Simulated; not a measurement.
# ZnO (P6_3mc): Ge_Zn, q = +2

Wanted: the geometry of Ge_Zn at charge +2 in ZnO (P6_3mc), and the states that it brings. We take a cell of 72 host atoms with 1 Zn taken out and 1 Ge put in.

Calculated with an electronic-structure code; plane-wave PAW DFT, r2SCAN; relaxation and single points of a defect supercell at fixed charge in a uniform background.

### Step 1. The structure

The cell holds 72 atoms: 35 Zn, 36 O and 1 Ge. Cell: a = 9.705 Å, b = 9.705 Å, c = 10.424 Å, α = 90.0°, β = 90.0°, γ = 120.0°. It derives from ZnO (space group P6_3mc). Nearest the centre at fractional (0.444, 0.556, 0.500): Ge38 at 0.00 Å, O11 at 1.97 Å, O43 at 1.97 Å, O35 at 1.97 Å, O40 at 1.98 Å, Zn9 at 3.21 Å, Zn41 at 3.21 Å, Zn13 at 3.21 Å. The cell carries charge +2.

Coordinates:

```xyz
72
Lattice="9.7047 0.0000 0.0000 -4.8523 8.4045 0.0000 0.0000 0.0000 10.4244" Properties=species:S:1:pos:R:3 pbc="T T T"
Zn    1.6174    0.9338    2.6083
Zn    0.0000    1.8677    0.0022
O     1.6174    0.9338    4.5862
O     0.0000    1.8677    1.9801
Zn    1.6174    0.9338    7.8205
Zn    0.0000    1.8677    5.2144
O     1.6174    0.9338    9.7984
O     0.0000    1.8677    7.1923
Zn    0.0000    3.7353    2.6083
Zn   -1.6174    4.6692    0.0022
O     0.0000    3.7353    4.5862
O    -1.6174    4.6692    1.9801
Zn    0.0000    3.7353    7.8205
Zn   -1.6174    4.6692    5.2144
O     0.0000    3.7353    9.7984
O    -1.6174    4.6692    7.1923
Zn   -1.6174    6.5368    2.6083
Zn   -3.2349    7.4707    0.0022
O    -1.6174    6.5368    4.5862
O    -3.2349    7.4707    1.9801
Zn   -1.6174    6.5368    7.8205
Zn   -3.2349    7.4707    5.2144
O    -1.6174    6.5368    9.7984
O    -3.2349    7.4707    7.1923
Zn    4.8523    0.9338    2.6083
Zn    3.2349    1.8677    0.0022
O     4.8523    0.9338    4.5862
O     3.2349    1.8677    1.9801
Zn    4.8523    0.9338    7.8205
Zn    3.2349    1.8677    5.2144
O     4.8523    0.9338    9.7984
O     3.2349    1.8677    7.1923
Zn    3.2349    3.7353    2.6083
Zn    1.6174    4.6692    0.0022
O     3.2349    3.7353    4.5862
O     1.6174    4.6692    1.9801
Zn    3.2349    3.7353    7.8205
Ge    1.6174    4.6692    5.2144
O     3.2349    3.7353    9.7984
O     1.6174    4.6692    7.1923
Zn    1.6174    6.5368    2.6083
Zn    0.0000    7.4707    0.0022
O     1.6174    6.5368    4.5862
O     0.0000    7.4707    1.9801
Zn    1.6174    6.5368    7.8205
Zn    0.0000    7.4707    5.2144
O     1.6174    6.5368    9.7984
O     0.0000    7.4707    7.1923
Zn    8.0872    0.9338    2.6083
Zn    6.4698    1.8677    0.0022
O     8.0872    0.9338    4.5862
O     6.4698    1.8677    1.9801
Zn    8.0872    0.9338    7.8205
Zn    6.4698    1.8677    5.2144
O     8.0872    0.9338    9.7984
O     6.4698    1.8677    7.1923
Zn    6.4698    3.7353    2.6083
Zn    4.8523    4.6692    0.0022
O     6.4698    3.7353    4.5862
O     4.8523    4.6692    1.9801
Zn    6.4698    3.7353    7.8205
Zn    4.8523    4.6692    5.2144
O     6.4698    3.7353    9.7984
O     4.8523    4.6692    7.1923
Zn    4.8523    6.5368    2.6083
Zn    3.2349    7.4707    0.0022
O     4.8523    6.5368    4.5862
O     3.2349    7.4707    1.9801
Zn    4.8523    6.5368    7.8205
Zn    3.2349    7.4707    5.2144
O     4.8523    6.5368    9.7984
O     3.2349    7.4707    7.1923
```

Known beforehand: the electronic dielectric constant, (5.30, 5.30, 5.34), and the static one, (10.07, 10.07, 10.93), from a response run on this crystal (DFPT, PBEsol) at that run's own cell.

The cell's shortest repeat is 9.7 Å.

### Step 2. Relaxing the atoms, r2SCAN

Each atom starts 0.05 Å or so off its site in a random direction: a symmetric start keeps its symmetry, and would miss off-centre moves and Jahn–Teller distortions. Forces are taken at one point at (¼, ¼, ¼). The cell holds 2 electrons fewer than the neutral one, with a uniform background that keeps it neutral on the whole.

Input file qp2.relax/input.yaml:

```yaml
crystal:
  lattice:
    - [3.23489549, 0.0, 0.0]
    - [-1.61744775, 2.80150168, 0.0]
    - [0.0, 0.0, 5.2122085]
  atoms:
    - { symbol: Zn, position: [0.66666667, 0.33333333, 0.50041752] }
    - { symbol: Zn, position: [0.33333333, 0.66666667, 0.00041752] }
    - { symbol: O, position: [0.66666667, 0.33333333, 0.87989248] }
    - { symbol: O, position: [0.33333333, 0.66666667, 0.37989248] }
  supercell: [3, 3, 2]
  defects: [{ substitution: { at: 37, symbol: Ge } }]
total_charge: 2
basis:
  ecutwfc: 500
  xc_grid: 2
hamiltonian:
  xc: r2scan
  pseudopotentials: { kind: paw, paw: { folder: soft_1 } }
kpoints:
  mp_grid: { grid: [1, 1, 1], shift: [0.25, 0.25, 0.25] }
scf:
  occupations: { method: fixed }
  max_iter: 100
output:
  forces: true
  charged_corrections: { epsilon: [5.3, 5.3, 5.34], static_epsilon: [10.07, 10.07, 10.93] }
relax:
  f_tol: 0.02
  max_steps: 80
  random_displacement: { amplitude: 0.05, seed: 727 }
checkpoint:
  write: "../qp2.relax.run"
  compress: false
  write_wavefunctions: true
  write_every: 100000
```

The run is started by

```
dft run input.yaml --threads 4 --pin off --max-ram 15073MiB --backend cpu --events-out ev --progress --plain --runs-dir out
```

Numbers of over 12 decimals in the logs are rounded to 6 here.

The log of the run:

```text
[... repeated set-up lines and file paths are left out, and long positions are rounded to six places ...]
Engine: dft, aarch64-unknown-linux-gnu
Pseudopotentials: kind: paw
Pseudopotential: Zn, paw, valence charge 12, recommended cutoff 500 eV (meta_gga), soft_1/Zn.paw
Pseudopotential: O, paw, valence charge 6, recommended cutoff 500 eV (meta_gga), soft_1/O.paw
Pseudopotential: Ge, paw, valence charge 14, recommended cutoff 500 eV (meta_gga), soft_1/Ge.paw
Functional definition: r2SCAN
  parameter k0 = 0.174
  parameter k1 = 0.065
  parameter a1 = 4.9479
  exchange = r2scan_x(k0 = k0, k1 = k1, a1 = a1)
  correlation = r2scan_c
Crystal: 72 atoms, lattice volume = 850.248 Å³
Basis set: ecut = 500 eV, 21561 PW (Γ), exchange–correlation on 144×144×160 points (8 copies of the dense FFT grid, shifted against one another)
Bands: 396, of which v1, the nominal top of the filled ones, is band 324 counted from 1 (323 counted from 0)
Symmetry: 1 space group operations
k-points: 1
Non-local potential: Zn, projectors of the file, l = 0: 2, l = 1: 2, l = 2: 3, l = 3: 1
Non-local potential: O, projectors of the file, l = 0: 2, l = 1: 2, l = 2: 1
Non-local potential: Ge, projectors of the file, l = 0: 2, l = 1: 2, l = 2: 3, l = 3: 1
PAW form: soft (Blöchl's): semilocal exchange-correlation on the pseudo side does not see the compensation charge
PAW frozen core: Zn, regenerated for the run's functional (the file was generated under x = pbe(κ = 0.804, μ = 0.219515), c = pbe(β = 0.066725))
PAW frozen core: O, regenerated for the run's functional (the file was generated under x = pbe(κ = 0.804, μ = 0.219515), c = pbe(β = 0.066725))
PAW frozen core: Ge, regenerated for the run's functional (the file was generated under x = pbe(κ = 0.804, μ = 0.219515), c = pbe(β = 0.066725))
PAW one-centre angular grid: Zn, 590 points (default); XC on 160 Gauss nodes
PAW one-centre angular grid: O, 302 points (default); XC on 160 Gauss nodes
PAW one-centre angular grid: Ge, 590 points (default); XC on 160 Gauss nodes
Initial density: superposition of atomic densities (chi_scale 0.1, normalization cell, long waves kept (reshape's long-wave potential 0.13 eV rms))
Initial wavefunctions: pseudopotential atomic-orbital guess
Functional: x = r2scan, c = r2scan; τ floored in thin density (d = 2e-4 eV/Å³)
SCF iter   1: F=—  HF=-141235.186381 eV  |F-HF|=—  |Δ(HF+E_count)|=         —  Δρ=1.38e-1  dr2=9.30e1  dr2_τ=1.65e0  ethr=3.10e-3  ⟨swp⟩=4.0  Hψ=1438  notcnv=0  defer=68
preconditioner: auto → Resta (q_TF=auto, 2.608 Å⁻¹)  ε∞=5.5  [insulator: Δε(μ)=3.088 eV  Ē_g=15.273 eV  n_scr=242 (ndim 8)  ℏωp=32.4 eV  f_vac=0.000  ε∞_Penn≈5.5]
SCF iter   2: F=—  HF=-141209.778218 eV  |F-HF|=—  |Δ(HF+E_count)|=    2.54e1  Δρ=3.34e-2  dr2=1.00e1  dr2_τ=3.72e-1  ethr=3.10e-3  ⟨swp⟩=3.0  Hψ=724  notcnv=0  defer=70
SCF iter   3: F=—  HF=-141207.940864 eV  |F-HF|=—  |Δ(HF+E_count)|=    1.84e0  Δρ=2.24e-2  dr2=4.11e0  dr2_τ=7.55e-2  ethr=1.54e-3  ⟨swp⟩=2.0  Hψ=713  notcnv=0  defer=70
SCF iter   4: F=—  HF=-141207.818158 eV  |F-HF|=—  |Δ(HF+E_count)|=   1.23e-1  Δρ=1.00e-2  dr2=4.23e-1  dr2_τ=1.24e-2  ethr=6.34e-4  ⟨swp⟩=2.0  Hψ=713  notcnv=0  defer=70
SCF iter   5: F=—  HF=-141208.115673 eV  |F-HF|=—  |Δ(HF+E_count)|=   2.98e-1  Δρ=4.27e-3  dr2=1.31e-1  dr2_τ=5.73e-3  ethr=6.53e-5  ⟨swp⟩=3.0  Hψ=718  notcnv=0  defer=70
SCF iter   6: F=—  HF=-141208.082282 eV  |F-HF|=—  |Δ(HF+E_count)|=   3.34e-2  Δρ=1.99e-3  dr2=2.12e-2  dr2_τ=2.80e-4  ethr=2.02e-5  ⟨swp⟩=3.0  Hψ=650  notcnv=0  defer=70
SCF iter   7: F=—  HF=-141208.083437 eV  |F-HF|=—  |Δ(HF+E_count)|=   1.16e-3  Δρ=5.32e-4  dr2=1.73e-3  dr2_τ=6.79e-5  ethr=3.27e-6  ⟨swp⟩=3.0  Hψ=655  notcnv=0  defer=70
SCF iter   8: F=—  HF=-141208.084055 eV  |F-HF|=—  |Δ(HF+E_count)|=   6.18e-4  Δρ=3.10e-4  dr2=4.67e-4  dr2_τ=4.42e-5  ethr=2.67e-7  ⟨swp⟩=2.0  Hψ=721  notcnv=0  defer=70
SCF iter   9: F=—  HF=-141208.083908 eV  |F-HF|=—  |Δ(HF+E_count)|=   1.47e-4  Δρ=7.15e-5  dr2=3.74e-5  dr2_τ=2.36e-6  ethr=7.20e-8  ⟨swp⟩=2.0  Hψ=646  notcnv=0  defer=70
SCF iter  10: F=—  HF=-141208.083912 eV  |F-HF|=—  |Δ(HF+E_count)|=   4.61e-6  Δρ=4.28e-5  dr2=1.26e-5  dr2_τ=8.34e-7  ethr=1.54e-9  ⟨swp⟩=4.0  Hψ=1369  notcnv=0
SCF iter  11: F=-141208.083909 eV  HF=-141208.083910 eV  |F-HF|=9.90e-7  |Δ(HF+E_count)|=   1.79e-6  Δρ=2.20e-5  dr2=2.31e-6  dr2_τ=1.26e-7  ethr=1.54e-9  ⟨swp⟩=3.0  Hψ=1048  notcnv=0
SCF 1 converged in 11 iterations: F = -141208.083909 eV  dr2 = 2.31e-6
  greatest PAW one-centre occupation: 0.998 electrons in one spin orbital (limit 2), on the Ge atom at site 37 (counted from 0), in its partial waves of l = 2
relax step   1: F+E_penalty+E_count = -141208.08390949 eV  Δ(F+E_penalty+E_count) = +0.000e0 eV  max|allowed force component| = 3.411e0 eV/Å  Δτ_max = 0.0000 Å  (11 SCF iters, dr2 threshold 1.00e-5 eV, accepted)
[... the SCF cycles and remarks between the steps are left out from here to the last step ...]
relax step   2: F+E_penalty+E_count = -141210.34064545 eV  Δ(F+E_penalty+E_count) = -2.257e0 eV  max|allowed force component| = 2.581e0 eV/Å  Δτ_max = 0.0955 Å  (6 SCF iters, dr2 threshold 1.00e-4 eV, accepted)
relax step   3: F+E_penalty+E_count = -141211.61717704 eV  Δ(F+E_penalty+E_count) = -1.277e0 eV  max|allowed force component| = 1.674e0 eV/Å  Δτ_max = 0.2000 Å  (7 SCF iters, dr2 threshold 1.00e-4 eV, accepted)
relax step   4: F+E_penalty+E_count = -141211.93132045 eV  Δ(F+E_penalty+E_count) = -3.141e-1 eV  max|allowed force component| = 1.627e-1 eV/Å  Δτ_max = 0.1584 Å  (7 SCF iters, dr2 threshold 1.00e-4 eV, accepted)
relax step   5: F+E_penalty+E_count = -141211.94349453 eV  Δ(F+E_penalty+E_count) = -1.217e-2 eV  max|allowed force component| = 2.384e-2 eV/Å  Δτ_max = 0.0252 Å  (7 SCF iters, dr2 threshold 1.65e-6 eV, accepted)
SCF iter   1: F=—  HF=-141211.938076 eV  |F-HF|=—  |Δ(HF+E_count)|=         —  Δρ=1.33e-3  dr2=6.73e-3  dr2_τ=2.86e-2  ethr=1.10e-5  ⟨swp⟩=5.0  Hψ=893  notcnv=0  defer=70
SCF iter   2: F=—  HF=-141211.943378 eV  |F-HF|=—  |Δ(HF+E_count)|=   5.30e-3  Δρ=7.06e-4  dr2=1.60e-3  dr2_τ=3.85e-5  ethr=1.04e-6  ⟨swp⟩=3.0  Hψ=748  notcnv=0  defer=70
SCF iter   3: F=—  HF=-141211.943321 eV  |F-HF|=—  |Δ(HF+E_count)|=   5.66e-5  Δρ=1.14e-4  dr2=5.52e-5  dr2_τ=8.86e-6  ethr=2.47e-7  ⟨swp⟩=2.0  Hψ=595  notcnv=0  defer=68
SCF iter   4: F=—  HF=-141211.944018 eV  |F-HF|=—  |Δ(HF+E_count)|=   6.97e-4  Δρ=4.07e-5  dr2=8.85e-6  dr2_τ=1.11e-6  ethr=8.52e-9  ⟨swp⟩=2.0  Hψ=654  notcnv=0  defer=66
SCF iter   5: F=—  HF=-141211.944017 eV  |F-HF|=—  |Δ(HF+E_count)|=   4.41e-7  Δρ=1.46e-5  dr2=1.30e-6  dr2_τ=6.37e-8  ethr=1.37e-9  ⟨swp⟩=2.0  Hψ=654  notcnv=0  defer=66
SCF iter   6: F=—  HF=-141211.944018 eV  |F-HF|=—  |Δ(HF+E_count)|=   8.90e-7  Δρ=8.98e-6  dr2=4.43e-7  dr2_τ=2.74e-8  ethr=2.01e-10  ⟨swp⟩=2.0  Hψ=646  notcnv=0  defer=66
SCF iter   7: F=-141211.944018 eV  HF=-141211.944018 eV  |F-HF|=3.73e-9  |Δ(HF+E_count)|=   1.45e-7  Δρ=1.67e-6  dr2=1.84e-8  dr2_τ=6.35e-10  ethr=1.54e-11  ⟨swp⟩=3.0  Hψ=1374  notcnv=0
SCF 6 converged in 7 iterations: F = -141211.944018 eV  dr2 = 1.84e-8
relax step   6: F+E_penalty+E_count = -141211.94401806 eV  Δ(F+E_penalty+E_count) = -5.235e-4 eV  max|allowed force component| = 7.795e-3 eV/Å  Δτ_max = 0.0092 Å  (7 SCF iters, accepted)
NSCF: frozen V_eff on 1 k-points
the band table was solved once a step of the walk had ended and its energy, with any forces and stress, was formed, with the checks that follow a solve (1539 applications of the Hamiltonian). They found nothing against the state; [...]
iter 1 solved again at ethr=2.83e-12 eV; its pass at ethr=3.10e-3 eV (dr2=1.84e-8 eV) is discarded
SCF iter   1: F=—  HF=-141211.944018 eV  |F-HF|=—  |Δ(HF+E_count)|=         —  Δρ=1.67e-6  dr2=1.84e-8  dr2_τ=6.37e-10  ethr=2.83e-12  ⟨swp⟩=3.0  Hψ=1420  notcnv=0
SCF iter   2: F=-141211.944018 eV  HF=-141211.944018 eV  |F-HF|=1.60e-9  |Δ(HF+E_count)|=   4.77e-9  Δρ=9.65e-7  dr2=7.55e-9  dr2_τ=1.57e-10  ethr=2.83e-12  ⟨swp⟩=2.0  Hψ=724  notcnv=0
SCF 7 converged in 2 iterations: F = -141211.944018 eV  dr2 = 7.55e-9
NSCF: frozen V_eff on 1 k-points
the band table was solved once a step of the walk had ended and its energy, with any forces and stress, was formed, with the checks that follow a solve (1109 applications of the Hamiltonian). They found nothing against the state; [...]
SCF converged after 2 iterations
Free energy (F): -141211.944018 eV
Harris-Foulkes:  -141211.944018 eV  (|F-HF|=1.60e-9)
Internal energy: -141211.944018 eV  (E = F + TS)
E sigma→0 (E₀):  -141211.944018 eV
Fermi energy:    6.835304 eV
--- Per-component energies (eV) ---
  E_band       = 677.542198
  E_kinetic    = 11258.712381
  E_local      = -80197.100579  (includes V_loc(G=0)·N_el)
  E_nonlocal   = 31192.440868
  E_hartree    = 30451.702298
  E_xc         = -5021.556658
  E_vxc        = -5475.580540  (∫ρ·V_xc dr)
  E_paw        = -75112.142317  (= ΣΔE_a)
  E_vpaw       = -17326.933563  (= ΣTr[D̂ρ^β])
  E_aug_tail   = 0.011729  (compensation charges beyond the density's cutoff)
  E_vtau       = 322.590552  (kinetic-family band-sum trace: ∫τ·v_τ [+ j·A + Jᵃ·Aᵃ] dr)
  E_ewald      = -53775.384508
  E_core_change = -8.627231  (= ΣΔE_core)
  E_smearing   = -0.000000  (= −TS)
  E_closure    = -0.000000  (closes the sum)
  E_deformation_potential = 28.457166  (in the stress; not in F)
  Σ components = -141211.944018   (vs F -141211.944018, Δ=0.00e0)
--- Forces (eV/Å), atoms counted from 1 ---
  atom   1  Zn     0.00514339    -0.00276963    -0.00104637
  atom   2  Zn    -0.00637850     0.00322274    -0.00129367
  [... 6 atoms left out ...]
  atom   9  Zn     0.00150850    -0.00534225    -0.00300018
  [... 1 atom left out ...]
  atom  11  O      0.00179165     0.00071131     0.00134893
  [... 1 atom left out ...]
  atom  13  Zn     0.00449106    -0.00572752     0.00212612
  [... 19 atoms left out ...]
  atom  33  Zn     0.00583085    -0.00296559    -0.00164465
  [... 1 atom left out ...]
  atom  35  O     -0.00065308     0.00144243    -0.00173048
  [... 2 atoms left out ...]
  atom  38  Ge    -0.00348244     0.00304898     0.00238892
  [... 1 atom left out ...]
  atom  40  O     -0.00323868     0.00152949    -0.00221355
  atom  41  Zn     0.00553044     0.00004644    -0.00216555
  [... 1 atom left out ...]
  atom  43  O      0.00128562    -0.00261010     0.00192957
  [... 1 atom left out ...]
  atom  45  Zn     0.00692699    -0.00215265     0.00154135
  [... 27 atoms left out ...]
  max |Σ_I F_I| component: 4.21e-3 eV/Å
--- Charged-cell corrections in eV (Makov–Payne, q = +2.000 e, ε = [10.070, 10.070, 10.930]) ---
  F (periodic)     = -141211.944018  (uncorrected; the corrections below are reported, never added to it)
  E_corr1          = +0.837245  (monopole, q²α_M/2ε̄L, of the cell on which ε is isotropic)
  F Makov-Payne    = -141211.106773  (F + E_corr1; no measured alignment; for a localised charge, not one spread in a band: unchecked)
  no potential alignment in this run, which stands beside a crystal: run the host's input off dft write-host-input, and read the two finished runs by dft place-levels (neither reads a slab, a wire or a sheet, whose cell leaves a vacuum)
--- Band table (eV) ---
  k-point 0: bands = ["-18.6408", "-18.6363", "-18.6359", "-18.3757", [... 388 left out ...] "17.4713", "17.6436", "17.7112", "17.9079"]
--- Relaxed structure (6 steps of the walk, 6 accepted, 0 SCFs on fresh bases) ---
  F+E_penalty+E_count = -141211.94401806 eV   max|allowed force component| = 7.795e-3 eV/Å
  atoms:
    - { symbol: Zn, position: [0.221782, 0.109840, 0.248108] }
    - { symbol: Zn, position: [0.110770, 0.221559, 0.000403] }
    [... 6 atoms left out ...]
    - { symbol: Zn, position: [0.221810, 0.444125, 0.243068] }
    [... 1 atom left out ...]
    - { symbol: O, position: [0.243432, 0.455179, 0.445851] }
    [... 1 atom left out ...]
    - { symbol: Zn, position: [0.214457, 0.440462, 0.752729] }
    [... 19 atoms left out ...]
    - { symbol: Zn, position: [0.556100, 0.444133, 0.243077] }
    [... 1 atom left out ...]
    - { symbol: O, position: [0.545116, 0.455162, 0.445857] }
    [... 2 atoms left out ...]
    - { symbol: Ge, position: [0.444562, 0.555742, 0.500976] }
    [... 1 atom left out ...]
    - { symbol: O, position: [0.444643, 0.555673, 0.672387] }
    - { symbol: Zn, position: [0.556101, 0.778439, 0.243043] }
    [... 1 atom left out ...]
    - { symbol: O, position: [0.545108, 0.756869, 0.445855] }
    [... 1 atom left out ...]
    - { symbol: Zn, position: [0.559855, 0.785816, 0.752768] }
    [... 27 atoms left out ...]
```

Wall time 3.9 min (4 threads of Arm Neoverse V1, shared host); peak memory 2.9 GiB; 15 min of CPU time.

The steps of the relaxation:

```csv
step,energy less that of the first step (eV),largest force component (eV/Å)
1,0.0000,3.4111
2,-2.2567,2.5814
3,-3.5333,1.6738
4,-3.8474,0.1627
5,-3.8596,0.0238
6,-3.8601,0.0078
```

The atoms that moved most (Å, from the sites as typed, ahead of the random displacement):

```csv
atom,dx,dy,dz,length
O35,-0.154,0.089,0.063,0.189
O11,0.153,0.089,0.063,0.188
O43,-0.001,-0.177,0.063,0.188
O40,0.001,0.000,-0.182,0.182
Zn37,0.060,-0.035,0.029,0.075
Zn41,0.001,0.004,-0.073,0.073
Zn33,0.006,-0.004,-0.073,0.073
Zn9,-0.003,-0.004,-0.073,0.073
```

The largest force component ends at 0.0078 eV/Å, within the tolerance of 0.02 eV/Å. The energy fell by 3.86 eV, counted from the randomly displaced start.

Neighbours of Ge38 at the end:

```csv
atom,distance (Å)
O43,1.785
O11,1.785
O35,1.785
O40,1.787
O36,3.224
Zn13,3.260
Zn45,3.260
Zn37,3.263
Zn41,3.276
Zn9,3.276
Zn33,3.278
Zn62,3.287
Zn30,3.287
Zn6,3.288
Zn70,3.288
Zn14,3.290
```

[end of part 1 of 2]

[Logs are printed without paths, hosts, clocks, repeated set-up lines and the standing remarks that a program may print on its own settings, such as how far it seeks lower states.]

[Hosts, paths, dates, database ids (printed as entryN), source tags and the programs' standing remarks are cut or masked in the printed files.]

[A defect's name tells the site on which it was built; relaxed atoms can leave that site.]

[For some hosts the program warned that the k-mesh of the response run may be too coarse for force constants and the static dielectric constant; such warnings are not shown here.]
